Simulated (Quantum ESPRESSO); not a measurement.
# PtTe2: valence-band photoemission, part 5 of 16

Aim: the valence spectrum of PtTe2 from He I to hard X-rays, and which orbitals make each feature.

From the literature, measured:
- Band energy, type-II Dirac point, binding energy below Fermi level: 0.8 eV (ARPES (earlier work); rounded literature ARPES value quoted in the introduction). Quoted in “Topological Type-II Dirac Fermions Approaching the Fermi Level in a Transition Metal Dichalcogenide NiTe2”, 2018, arxiv:1808.07610.
- Band energy, type-II Dirac point, depth below the Fermi level: 0.8 eV (observed value quoted from earlier work; Rounded literature value quoted in passing; depth is relative to the Fermi level, so it depends on the doping of the cited sample.). Quoted in “Defect-induced helicity dependent terahertz emission in Dirac semimetal PtTe2 thin films”, 2024, pmc:10960839.
- Band energy, new 3D Dirac-like dispersion, seen near kz of D, relative to Fermi level: -1.4 eV (ARPES; flux-grown single crystal; Dirac-like feature marked by arrow in ARPES map; energy belongs to a kz near the bulk Dirac point D). “New three-dimensional dispersion in the type-II Dirac semimetals PtTe2 and PdTe2 revealed through Angle Resolved Photoemission Spectroscopy”, 2024, arxiv:2312.15371.

Quantum ESPRESSO 7.5; DFT, PBE, plane waves, ultrasoft GBRV pseudopotentials, scalar-relativistic (the session's first sound run).

So far. Step 4 (Projected DOS and spectra): At the Fermi level the DOS is 1.13 states/eV a cell, and on the broadened curves Te 5p holds 57 % of the total there. Step 5 (The base run: bands): Of the bands kept, 3 cross the Fermi level on this path.

The database entry behind the starting cell differs from later determinations by our own check (about 0.4 % short, ideal inner coordinate), so it need not match the best structure at ambient conditions.

## 6. With spin–orbit coupling: self-consistent run

This step: DFT, PBE, plane waves, norm-conserving PseudoDojo pseudopotentials, with spin-orbit coupling (Quantum ESPRESSO 7.5).

Spin–orbit coupling splits and shifts levels of heavy atoms, so the bands are solved again with spinors.

Contents of scf.in:

```
&control
  calculation = 'scf'
  prefix = 'pes'
  outdir = './tmp'
  pseudo_dir = './pp'
  tprnfor = .true.
  tstress = .true.
/
&system
  ibrav = 0
  nat = 3
  ntyp = 2
  ecutwfc = 84.0
  ecutrho = 336.0
  occupations = 'smearing'
  nbnd = 70
  smearing = 'fd'
  degauss = 0.00147
  noncolin = .true.
  lspinorb = .true.
/
&electrons
  conv_thr = 1.8e-08
  mixing_beta = 0.5
  electron_maxstep = 120
/
ATOMIC_SPECIES
Pt 195.0840 Pt.upf
Te 127.6000 Te.upf
CELL_PARAMETERS angstrom
 4.010000000 0.000000000 0.000000000
 -2.005000000 3.472761869 0.000000000
 0.000000000 0.000000000 5.201000000
ATOMIC_POSITIONS crystal
Pt 0.000000000 0.000000000 0.000000000
Te 0.666666667 0.333333333 0.750000000
Te 0.333333333 0.666666667 0.250000000
K_POINTS automatic
6 6 6 0 0 0
```

On the command line:

```console
> OMP_NUM_THREADS=1 mpirun -n 4 pw.x -nk 4 -in scf.in > scf.out
```

The program printed:

```text
[banner, memory and clock lines left out]
Program PWSCF v.7.5 starts

          URL

     Message from routine setup:
     using ibrav=0 with symmetry is DISCOURAGED, use correct ibrav instead

     G-vector sticks info

     bravais-lattice index     =            0
     lattice parameter (alat)  =       7.5778  a.u.
     unit-cell volume          =     488.7681 (a.u.)^3
     number of atoms/cell      =            3
     number of atomic types    =            2
     number of electrons       =        50.00
     number of Kohn-Sham states=           70
     kinetic-energy cutoff     =      84.0000  Ry
     charge density cutoff     =     336.0000  Ry
     scf convergence threshold =      1.8E-08
     mixing beta               =       0.5000
     number of iterations used =            8  plain     mixing
     Exchange-correlation= PBE
                           (   1   4   3   4   0   0   0)
     Non magnetic calculation with spin-orbit

     celldm(1)=   7.577802  celldm(2)=   0.000000  celldm(3)=   0.000000
     celldm(4)=   0.000000  celldm(5)=   0.000000  celldm(6)=   0.000000

     crystal axes: (cart. coord. in units of alat)
               a(1) = (   1.000000   0.000000   0.000000 )
               a(2) = (  -0.500000   0.866025   0.000000 )
               a(3) = (   0.000000   0.000000   1.297007 )

     reciprocal axes: (cart. coord. in units 2 pi/alat)
               b(1) = (  1.000000  0.577350 -0.000000 )
               b(2) = (  0.000000  1.154701  0.000000 )
               b(3) = (  0.000000 -0.000000  0.771006 )

     PseudoPot. # 1 for Pt read from file:
     ./pp/Pt.upf
     Pseudo is Norm-conserving + core correction, Zval = 18.0
     Generated using ONCVPSP code by D. R. Hamann
     Using radial grid of 1374 points, 14 beta functions with:
                l(1) =   0
                l(2) =   0
                l(3) =   1
                l(4) =   1
                l(5) =   1
                l(6) =   1
                l(7) =   2
                l(8) =   2
                l(9) =   2
               l(10) =   2
               l(11) =   3
               l(12) =   3
               l(13) =   3
               l(14) =   3

     PseudoPot. # 2 for Te read from file:
     ./pp/Te.upf
     Pseudo is Norm-conserving + core correction, Zval = 16.0
     Generated using ONCVPSP code by D. R. Hamann
     Using radial grid of 1324 points, 10 beta functions with:
                l(1) =   0
                l(2) =   0
                l(3) =   1
                l(4) =   1
                l(5) =   1
                l(6) =   1
                l(7) =   2
                l(8) =   2
                l(9) =   2
               l(10) =   2

     atomic species   valence    mass     pseudopotential
     Pt               18.00   195.08400     Pt( 1.00)
     Te               16.00   127.60000     Te( 1.00)

     12 Sym. Ops., with inversion, found

   Cartesian axes

     site n.     atom                  positions (alat units)
         1        Pt     tau(   1) = (   0.0000000   0.0000000   0.0000000  )
         2        Te     tau(   2) = (   0.5000000   0.2886751   0.9727556  )
         3        Te     tau(   3) = (  -0.0000000   0.5773503   0.3242519  )

     number of k points=    34  Fermi-Dirac smearing, width (Ry)=  0.0015
                       cart. coord. in units 2pi/alat
        k(    1) = (   0.0000000   0.0000000   0.0000000), wk =   0.0046296
        k(    2) = (   0.0000000   0.0000000   0.1285009), wk =   0.0092593
        k(    3) = (   0.0000000   0.0000000   0.2570019), wk =   0.0092593
        k(    4) = (   0.0000000   0.0000000  -0.3855028), wk =   0.0046296
        k(    5) = (   0.0000000   0.1924501   0.0000000), wk =   0.0277778
        k(    6) = (   0.0000000   0.1924501   0.1285009), wk =   0.0277778
        k(    7) = (   0.0000000   0.1924501   0.2570019), wk =   0.0277778
        k(    8) = (   0.0000000   0.1924501  -0.3855028), wk =   0.0277778
        k(    9) = (   0.0000000   0.3849002   0.0000000), wk =   0.0277778
        k(   10) = (   0.0000000   0.3849002   0.1285009), wk =   0.0277778
        k(   11) = (   0.0000000   0.3849002   0.2570019), wk =   0.0277778
        k(   12) = (   0.0000000   0.3849002  -0.3855028), wk =   0.0277778
        k(   13) = (   0.0000000  -0.5773503   0.0000000), wk =   0.0138889
        k(   14) = (   0.0000000  -0.5773503   0.1285009), wk =   0.0277778
        k(   15) = (   0.0000000  -0.5773503   0.2570019), wk =   0.0277778
        k(   16) = (   0.0000000  -0.5773503  -0.3855028), wk =   0.0138889
[...]
k(   27) = (   0.3333333   0.5773503   0.2570019), wk =   0.0185185
        k(   28) = (   0.3333333   0.5773503  -0.3855028), wk =   0.0092593
        k(   29) = (   0.0000000   0.1924501  -0.1285009), wk =   0.0277778
        k(   30) = (   0.0000000   0.1924501  -0.2570019), wk =   0.0277778
        k(   31) = (   0.0000000   0.3849002  -0.1285009), wk =   0.0277778
        k(   32) = (   0.0000000   0.3849002  -0.2570019), wk =   0.0277778
        k(   33) = (  -0.1666667   0.4811252  -0.1285009), wk =   0.0555556
        k(   34) = (  -0.1666667   0.4811252  -0.2570019), wk =   0.0555556

     Dense  grid:    50805 G-vectors     FFT dimensions: (  45,  45,  60)

     Initial potential from superposition of free atoms

     starting charge      49.9994, renormalised to      50.0000
     Starting wfcs are   56 randomized atomic wfcs +   14 random wfcs

     per-process dynamical memory:   203.8 Mb

     Self-consistent Calculation

     iteration #  1     ecut=    84.00 Ry     beta= 0.50
     Davidson diagonalization with overlap
     ethr =  1.00E-02,  avg # of iterations =  6.3

     Threshold (ethr) on eigenvalues was too large:
     Diagonalizing with lowered threshold

     Davidson diagonalization with overlap
     ethr =  2.76E-04,  avg # of iterations =  4.0

     total energy              =    -680.88562052 Ry
     estimated scf accuracy    <       0.13930395 Ry

     iteration #  2     ecut=    84.00 Ry     beta= 0.50
     Davidson diagonalization with overlap
     ethr =  2.79E-04,  avg # of iterations =  2.5

     total energy              =    -680.90121770 Ry
     estimated scf accuracy    <       0.21283570 Ry

     iteration #  3     ecut=    84.00 Ry     beta= 0.50
     Davidson diagonalization with overlap
     ethr =  2.79E-04,  avg # of iterations =  2.3

     total energy              =    -680.93643829 Ry
     estimated scf accuracy    <       0.00527550 Ry

     iteration #  4     ecut=    84.00 Ry     beta= 0.50
     Davidson diagonalization with overlap
[...]
ethr =  4.15E-08,  avg # of iterations =  2.0

     total energy              =    -680.93685625 Ry
     estimated scf accuracy    <       0.00000140 Ry

     iteration #  7     ecut=    84.00 Ry     beta= 0.50
     Davidson diagonalization with overlap
     ethr =  2.80E-09,  avg # of iterations =  2.0

     total energy              =    -680.93685659 Ry
     estimated scf accuracy    <       0.00000015 Ry

     iteration #  8     ecut=    84.00 Ry     beta= 0.50
     Davidson diagonalization with overlap
     ethr =  3.07E-10,  avg # of iterations =  2.0

     End of self-consistent calculation

          k = 0.0000 0.0000 0.0000 (  6353 PWs)   bands (ev):

   -84.7980 -84.7980 -50.0941 -50.0941 -35.2011 -35.2011 -35.1140 -35.1140
   -24.0449 -24.0449 -24.0449 -24.0449 -24.0367 -24.0367 -24.0322 -24.0322
   -22.5870 -22.5870 -22.5814 -22.5814 -22.5777 -22.5777 -22.5761 -22.5761
   -22.5698 -22.5698 -22.5643 -22.5643   0.1169   0.1169   3.6842   3.6842
     7.4672   7.4672   8.0709   8.0709   8.3181   8.3181  10.1831  10.1831
    10.5369  10.5369  11.8318  11.8318  13.2233  13.2233  14.2700  14.2700
    15.5567  15.5567  15.6696  15.6696  15.8565  15.8565  17.1522  17.1522
    18.8384  18.8384  19.9376  19.9376  20.5467  20.5467  23.8084  23.8085
    23.8933  23.8933  24.4023  24.4023  24.4832  24.4840

          k = 0.0000 0.0000 0.1285 (  6341 PWs)   bands (ev):

   -84.7980 -84.7980 -50.0941 -50.0941 -35.2011 -35.2011 -35.1140 -35.1140
   -24.0446 -24.0446 -24.0441 -24.0441 -24.0371 -24.0371 -24.0330 -24.0330
   -22.5856 -22.5856 -22.5817 -22.5817 -22.5787 -22.5787 -22.5753 -22.5753
   -22.5692 -22.5692 -22.5657 -22.5657   0.2360   0.2360   3.2648   3.2648
     7.9858   7.9858   8.0861   8.0861   8.3365   8.3365  10.2049  10.2049
    10.5260  10.5260  11.8432  11.8432  13.0889  13.0889  14.0715  14.0715
    15.1998  15.1998  15.8159  15.8159  15.9733  15.9733  17.3128  17.3128
    19.3136  19.3136  19.7511  19.7511  20.3685  20.3685  23.1509  23.1509
    23.5299  23.5299  23.6341  23.6341  24.2111  24.2111

          k = 0.0000 0.0000 0.2570 (  6317 PWs)   bands (ev):

[...]
22.5574  22.5574  22.6009  22.6009  22.6403  22.6403

          k = 0.0000 0.0000-0.3855 (  6292 PWs)   bands (ev):

[...]
21.7820  21.7820  22.2720  22.2720  22.3668  22.3668

          k = 0.0000 0.1925 0.0000 (  6327 PWs)   bands (ev):

[...]
22.6476  22.6476  22.8204  22.8204  25.1615  25.1615

          k = 0.0000 0.1925 0.1285 (  6337 PWs)   bands (ev):

[...]
22.5558  22.5558  23.7874  23.7874  24.4923  24.4924

          k = 0.0000 0.1925 0.2570 (  6345 PWs)   bands (ev):

[...]
22.5373  22.5373  23.6444  23.6444  24.5148  24.5149

          k = 0.0000 0.1925-0.3855 (  6366 PWs)   bands (ev):

[...]
22.7678  22.7678  23.7669  23.7669  24.6677  24.6677

          k = 0.0000 0.3849 0.0000 (  6359 PWs)   bands (ev):

[...]
23.7841  23.7841  25.0515  25.0515  26.1925  26.1925

          k = 0.0000 0.3849 0.1285 (  6366 PWs)   bands (ev):

[...]
24.0105  24.0105  24.4214  24.4214  25.7267  25.7268

          k = 0.0000 0.3849 0.2570 (  6356 PWs)   bands (ev):

[...]
24.0499  24.0499  24.6679  24.6679  25.0877  25.0880

          k = 0.0000 0.3849-0.3855 (  6362 PWs)   bands (ev):

[...]
24.0560  24.0561  24.3150  24.3150  24.8897  24.8897

          k = 0.0000-0.5774 0.0000 (  6368 PWs)   bands (ev):

[...]
25.3424  25.3424  25.5013  25.5013  27.3918  27.3919

          k = 0.0000-0.5774 0.1285 (  6348 PWs)   bands (ev):

[...]
24.6725  24.6725  25.5897  25.5897  26.9228  26.9228

          k = 0.0000-0.5774 0.2570 (  6366 PWs)   bands (ev):

[...]
24.7262  24.7262  25.7339  25.7339  26.2598  26.2598

          k = 0.0000-0.5774-0.3855 (  6352 PWs)   bands (ev):

[...]
25.6890  25.6891  26.0304  26.0304  26.0451  26.0451

          k = 0.1667 0.2887 0.0000 (  6357 PWs)   bands (ev):

[...]
k = 0.1667 0.2887 0.1285 (  6362 PWs)   bands (ev):

[...]
k = 0.1667 0.2887 0.2570 (  6354 PWs)   bands (ev):

[...]
k = 0.1667 0.2887-0.3855 (  6356 PWs)   bands (ev):

[...]
k = 0.1667 0.4811 0.0000 (  6374 PWs)   bands (ev):

[...]
k = 0.1667 0.4811 0.1285 (  6365 PWs)   bands (ev):

[...]
k = 0.1667 0.4811 0.2570 (  6351 PWs)   bands (ev):

[...]
k = 0.1667 0.4811-0.3855 (  6346 PWs)   bands (ev):

[...]
k = 0.3333 0.5774 0.0000 (  6351 PWs)   bands (ev):

[...]
k = 0.3333 0.5774 0.1285 (  6348 PWs)   bands (ev):

[...]
k = 0.3333 0.5774 0.2570 (  6366 PWs)   bands (ev):

[...]
k = 0.3333 0.5774-0.3855 (  6402 PWs)   bands (ev):

[...]
k = 0.0000 0.1925-0.1285 (  6337 PWs)   bands (ev):

[...]
k = 0.0000 0.1925-0.2570 (  6345 PWs)   bands (ev):

[...]
22.9340  22.9340  23.2307  23.2307  24.5564  24.5564

          k = 0.0000 0.3849-0.1285 (  6366 PWs)   bands (ev):

[...]
23.8323  23.8323  23.9726  23.9726  26.0344  26.0344

          k = 0.0000 0.3849-0.2570 (  6356 PWs)   bands (ev):

[...]
24.2704  24.2704  24.5777  24.5777  25.1392  25.1392

          k =-0.1667 0.4811-0.1285 (  6365 PWs)   bands (ev):

[...]
23.9073  23.9073  25.8257  25.8257  26.4494  26.4494

          k =-0.1667 0.4811-0.2570 (  6351 PWs)   bands (ev):

   -84.7979 -84.7979 -50.0945 -50.0945 -35.2046 -35.2046 -35.1149 -35.1149
   -24.0422 -24.0422 -24.0411 -24.0411 -24.0373 -24.0373 -24.0361 -24.0361
   -22.5823 -22.5823 -22.5794 -22.5794 -22.5764 -22.5764 -22.5746 -22.5746
   -22.5709 -22.5709 -22.5667 -22.5667   2.2337   2.2337   2.4853   2.4853
     7.5804   7.5804   8.2749   8.2749   8.9748   8.9748   9.5548   9.5548
     9.8637   9.8637  10.7516  10.7516  11.1006  11.1006  11.9601  11.9601
    12.6242  12.6242  15.1273  15.1273  16.8449  16.8449  18.9529  18.9529
    19.7786  19.7786  21.3213  21.3213  21.7706  21.7706  22.9070  22.9070
    23.4319  23.4319  24.9774  24.9774  26.2531  26.2531

     the Fermi energy is    14.4448 ev

!    total energy              =    -680.93685661 Ry
     estimated scf accuracy    <          2.7E-09 Ry
     smearing contrib. (-TS)   =      -0.00012946 Ry
     internal energy E=F+TS    =    -680.93672715 Ry

     The total energy is F=E-TS. E is the sum of the following terms:
     one-electron contribution =    -283.21940113 Ry
     hartree contribution      =     163.96257329 Ry
     xc contribution           =    -146.34115435 Ry
     ewald contribution        =    -415.33874497 Ry

     convergence has been achieved in   8 iterations

     Forces acting on atoms (cartesian axes, Ry/au):

     atom    1 type  1   force =     0.00000000   -0.00000000    0.00000000
     atom    2 type  2   force =     0.00000000    0.00000000   -0.04351242
     atom    3 type  2   force =     0.00000000   -0.00000000    0.04351242

     Total force =     0.061536     Total SCF correction =     0.000213

     Computing stress (Cartesian axis) and pressure

          total   stress  (Ry/bohr**3)                   (kbar)     P=       93.71
   0.00066494  -0.00000000   0.00000000           97.82       -0.00        0.00
   0.00000000   0.00066494   0.00000000            0.00       97.82        0.00
   0.00000000   0.00000000   0.00058112            0.00        0.00       85.49

     XML data file, charge density, pseudopotentials, collected wavefunctions

                                        0.00s GPU  (     369 calls)
```

It took 2.6 min on 4 MPI ranks of Arm Neoverse V1, shared host; 10 min of CPU time.

This step gave:

- free energy: -9264.6179 eV
- Fermi energy: 14.44 eV
- pressure: 9.371 GPa

The run ends at a pressure of 9.37 GPa, with forces up to 1.1 eV/Å.

(Part 5 of 16 ends here.)

[Logs are printed without paths, hosts, clocks, repeated set-up lines and the standing remarks that a program may print on its own settings, such as how far it seeks lower states.]

[Hosts, paths, dates, database ids (printed as entryN), source tags and the programs' standing remarks are cut or masked in the printed files.]

[Maps of the electrostatic potential energy from the unnamed code leave out the sawtooth potential of an applied field or a dipole correction, so their vacuum need not be flat; work functions include it.]

[Peak lists hold at most the 14 tallest peaks of each spectrum; further lines can be left out.]
